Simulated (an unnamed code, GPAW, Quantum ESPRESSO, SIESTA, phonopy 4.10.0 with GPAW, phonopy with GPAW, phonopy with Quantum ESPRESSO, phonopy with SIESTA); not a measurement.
# BaZrO3 (Pm-3m): frozen phonons in the unit cell, part 2 of 2

Aim: the zone-centre modes of BaZrO3 (Pm-3m) from the forces on displaced atoms, in more than one program.

Quantum ESPRESSO 7.5; DFT PBE, plane waves, GBRV ultrasoft pseudopotentials (first level; the others are named where they enter).

So far, highest optical zone-centre mode (no LO-TO term) (cm⁻¹): step 5 (force constants by phonopy, Quantum ESPRESSO PBE (own cell)) 469; step 7 (from forces to phonons, SIESTA PBE SZP) 515.

## (9) Forces on displaced atoms, GPAW PBE szp(dzp)

Atomic orbitals (szp(dzp)) on a grid make a smaller and less complete basis than plane waves.

This step: DFT PBE, scalar-relativistic, numerical atomic orbitals (szp(dzp)), GPAW PAW setups (GPAW 26.7.0).

The input, forces.py:

```python
import os
import numpy as np
from ase.io import read, write
from gpaw import GPAW, FermiDirac
from glob import glob
from ase.parallel import parprint, world

def calculator(label):
    return GPAW(mode='lcao', basis='szp(dzp)', h=0.14, xc='PBE', kpts={'size': (6, 6, 6), 'gamma': True},
                occupations=FermiDirac(0.01), convergence={'density': 1e-7}, maxiter=200, txt=label + '.txt')

forces = []
for name in sorted(glob('POSCAR-*')):
    atoms = read(name, format='vasp')
    atoms.calc = calculator(name.replace('POSCAR', 'disp'))
    forces.append(atoms.get_forces())
    parprint(name, 'energy', round(atoms.get_potential_energy(), 6), 'eV  largest force', round(float(abs(forces[-1]).max()), 5), 'eV/A', flush=True)
if world.rank == 0:
    np.save('forces.npy', np.array(forces))
```

The input, POSCAR:

```
Ba Zr O 
 1.0000000000000000
     4.2311731999999980    0.0000000000000000    0.0000000000000000
     0.0000000000000000    4.2311731999999980    0.0000000000000000
     0.0000000000000000    0.0000000000000000    4.2311731999999980
 Ba  Zr  O  
   1   1   3
Direct
  0.0000000000000000  0.0000000000000000  0.0000000000000000
  0.5000000000000000  0.5000000000000000  0.5000000000000000
  0.0000000000000000  0.5000000000000000  0.5000000000000000
  0.5000000000000000  0.0000000000000000  0.5000000000000000
  0.5000000000000000  0.5000000000000000  0.0000000000000000
```

The input, displace.py:

```python
import phonopy
from phonopy.interface.calculator import read_crystal_structure, write_supercells_with_displacements

cell, info = read_crystal_structure('POSCAR', interface_mode='vasp')
ph = phonopy.Phonopy(cell, supercell_matrix=[1, 1, 1], primitive_matrix='P')
ph.generate_displacements(distance=0.01)
write_supercells_with_displacements('vasp', ph.supercell, ph.supercells_with_displacements)
ph.save('phonopy_disp.yaml')
print(len(ph.supercells_with_displacements), 'displaced supercells of', len(ph.supercell), 'atoms')
```

Started as:

```bash
python displace.py
mpirun -n 4 gpaw python forces.py
```

Worked out from the results:

| Quantity | Value |
| --- | --- |
| net force left over, by displaced cell | 0.01468, 0.00137, 0.01197 eV/Å |

The largest force components lie between 0.034 and 0.082 eV/Å. The forces don't sum to zero: up to 0.015 eV/Å is left over, a ripple of the grid that the frequencies inherit.

## (10) From forces to phonons, GPAW PBE szp(dzp)

The input, phonons.py:

```python
import numpy as np
import phonopy

ph = phonopy.load('phonopy_disp.yaml', produce_fc=False, is_nac=False)
f = np.load('forces.npy')
ph.forces = f - f.mean(axis=1, keepdims=True)
ph.produce_force_constants()
ph.symmetrize_force_constants()
ph.run_qpoints([[0, 0, 0]])
print('THz', np.round(ph.qpoints.frequencies[0], 3))
ph.set_irreps([0, 0, 0], degeneracy_tolerance=0.05)
ph.show_irreps()
```

Started as:

```bash
python phonons.py
```

Worked out from the results:

- highest optical zone-centre mode (no LO-TO term): 491.8 cm⁻¹
- lowest optical zone-centre mode: -85.68 cm⁻¹

No LO-TO term; unit eigenvectors of the mass-weighted matrix. Modes at Γ, with each element's share of the kinetic energy (negative means imaginary):

```
mode  frequency (cm⁻¹)  symmetry  Ba %  Zr %  O %
   1             -85.7       T1u    24     0   76
   2             -85.7       T1u    24     0   76
   3             -85.7       T1u    24     0   76
   4             -69.7       T2u     0     0  100
   5             -69.7       T2u     0     0  100
   6             -69.7       T2u     0     0  100
   7               0.0       T1u    50    33   17
   8               0.0       T1u    50    33   17
   9               0.0       T1u    50    33   17
  10             144.9       T1u    27    65    8
  11             144.9       T1u    27    65    8
  12             144.9       T1u    27    65    8
  13             491.8       T1u     0     2   98
  14             491.8       T1u     0     2   98
  15             491.8       T1u     0     2   98
```

Displacements in mode 3 (-85.7 cm⁻¹), the largest set to 1:
```
Ba1  0.07  0.06 -0.29
Zr2  0.00  0.00 -0.01
O3  -0.12 -0.20  1.00
O4  -0.23 -0.11  1.00
O5  -0.23 -0.20  0.53
```

Displacements in mode 13 (491.8 cm⁻¹), the largest set to 1:
```
Ba1 -0.01  0.00  0.00
Zr2 -0.07  0.00  0.00
O3   1.00  0.00  0.00
O4  -0.28  0.00  0.00
O5  -0.28  0.00  0.00
```

The highest optical mode goes from 469 cm⁻¹ in the first level to 492 cm⁻¹ in the same cell. An imaginary mode of 86i cm⁻¹ appears.

## (11) Side by side: Quantum ESPRESSO PBE GBRV ultrasoft 45 (own cell) and GPAW PBE szp(dzp)

Worked out from the results:

```
root-mean-square difference : 159.9 cm⁻¹
largest difference          : 261.3 cm⁻¹
```

Optical modes, paired by symmetry label. Frequencies side by side, by row:

```
q (reciprocal lattice)  mode  Quantum ESPRESSO PBE GBRV ultrasoft 45 (own cell) (cm⁻¹)  GPAW PBE szp(dzp) (cm⁻¹)
                 0 0 0     4                                                     93.56                    -85.68
                 0 0 0     5                                                     93.56                    -85.68
                 0 0 0     6                                                     93.56                    -85.68
                 0 0 0     7                                                     181.2                     144.9
                 0 0 0     8                                                     181.2                     144.9
                 0 0 0     9                                                     181.2                     144.9
                 0 0 0    10                                                     191.6                    -69.69
                 0 0 0    11                                                     191.6                    -69.69
                 0 0 0    12                                                     191.6                    -69.69
                 0 0 0    13                                                     468.7                     491.8
                 0 0 0    14                                                     468.7                     491.8
                 0 0 0    15                                                     468.7                     491.8
```

The largest difference on the solved modes is 261.3 cm⁻¹, 56 % of the first level's highest frequency, on a mode that goes from 192 to 70i cm⁻¹.

## (12) The ladder

Results are set side by side.

Optical modes at the zone centre, no LO-TO term. Levels:

```
                                            level  volume (Å³/atom)  highest (cm⁻¹)  median (cm⁻¹)  lowest optical (cm⁻¹)  imaginary modes
Quantum ESPRESSO PBE GBRV ultrasoft 45 (own cell)             15.15           468.7          186.4                   93.6                0
                                   SIESTA PBE SZP             15.15           515.2          194.8                  140.8                0
                                GPAW PBE szp(dzp)             15.15           491.8           37.6                  -85.7                6
```

The highest mode spans 468.7 to 515.2 cm⁻¹ over the rows.

## (13) Summary of results

| Quantity | Value |
| --- | --- |
| space group after relaxation | Pm-3m |
| highest and lowest optical mode, Quantum ESPRESSO PBE GBRV ultrasoft 45 (own cell) | 469 and 94 cm⁻¹ |
| highest and lowest optical mode, SIESTA PBE SZP | 515 and 141 cm⁻¹ |
| highest and lowest optical mode, GPAW PBE szp(dzp) | 492 and -86 cm⁻¹ |
| highest optical zone-centre mode (no LO-TO term) (first level) | 468.7 cm⁻¹ |

In words: With Quantum ESPRESSO PBE the optical modes of BaZrO3 at the zone centre run from 94 to 469 cm⁻¹, so it is stable at Γ. Without the LO-TO term the highest polar mode is the transverse one. In the first level's cell, SIESTA PBE SZP misses Quantum ESPRESSO PBE GBRV ultrasoft 45 by 8.3 %, and GPAW PBE szp(dzp), the farthest, misses it by 34 % of its highest frequency (root mean square). SIESTA PBE SZP and GPAW PBE szp(dzp) stand 40 % apart by the same measure. Imaginary modes count as negative numbers here; near zero a small change of the force constants moves a frequency far, so these shares overstate differences in soft modes and another measure could rank the levels otherwise. The forces of GPAW PBE szp(dzp) don't sum to zero, a ripple of the grid, which takes part in the differences above. Only GPAW PBE szp(dzp) has imaginary modes at the zone centre. No LO-TO term was added to the displaced-cell results, so polar modes near Γ lack their splitting. These are harmonic frequencies at zero temperature: anharmonic shifts and linewidths and thermal expansion are left out. Spin-orbit coupling is left out, which can matter for the heavy elements here.

[Host names and launcher messages were left out of these logs when they were recorded.]

[Logs are printed without paths, hosts, clocks, repeated set-up lines and the standing remarks that a program may print on its own settings, such as how far it seeks lower states.]

[Hosts, paths, dates, database ids (printed as entryN), source tags and the programs' standing remarks are cut or masked in the printed files.]
